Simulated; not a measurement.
Computed results, one entry a study.

```
! title: Lattice dynamics of PbS (Galena, Fm-3m)
! method: DFT LDA, scalar-relativistic, plane waves, PAW; PAW set soft_1
! program: unnamed code
! settings of one run: cutoff 420 eV, 12×12×12 k-mesh, 4×4×4 q-mesh, Gaussian occupations, smearing width 0.01 eV, PAW set soft 1
! cost: 4 runs, 3.3 min in all on 4 threads of Intel Xeon Platinum 8488C (Sapphire Rapids), shared host (the runs of this entry)
! notes: The database entry behind the starting cell differs from later determinations by our own check (about 0.1 % short). The program’s warnings: eigensolver not converged. Spin-orbit coupling is left out, which can matter for the heavy elements here. The PAW files were made for PBE and serve the other functionals too. A phonon run warned that its eigensolver left some bands unconverged in a pass. These are harmonic frequencies at zero temperature: anharmonic shifts, linewidths and thermal expansion are left out.
! space group after relaxation (within 0.01 Å): Fm-3m
! volume per atom: 25.0 Å³
! gap on the k-mesh: 0.0722 eV
! highest optical mode at the zone centre (no LO-TO term): 62.0 cm⁻¹
! lowest optical zone-centre mode: 62.0 cm⁻¹
! lowest mode on the q mesh (acoustic modes at Γ apart): 33.6 cm⁻¹
! highest frequency on the path or at a solved wavevector: 243 cm⁻¹
! zero-point energy per atom: 21.9 meV
! heat capacity at 300 K: 24.1 J/(mol atoms K)
! vibrational entropy at 300 K: 43.9 J/(mol atoms K)
! Debye temperature (second moment): 249 K
! imaginary modes on the 4×4×4 q mesh: none
CELL_PARAMETERS angstrom
0.00000 2.92315 2.92315
2.92315 0.00000 2.92315
2.92315 2.92315 0.00000
ATOMIC_POSITIONS crystal
Pb 0.00000 0.00000 0.00000
S 0.50000 0.50000 0.50000
```

[Logs are printed without paths, hosts, clocks, repeated set-up lines and the standing remarks that a program may print on its own settings, such as how far it seeks lower states.]

[Hosts, paths, dates, database ids (printed as entryN), source tags and the programs' standing remarks are cut or masked in the printed files.]
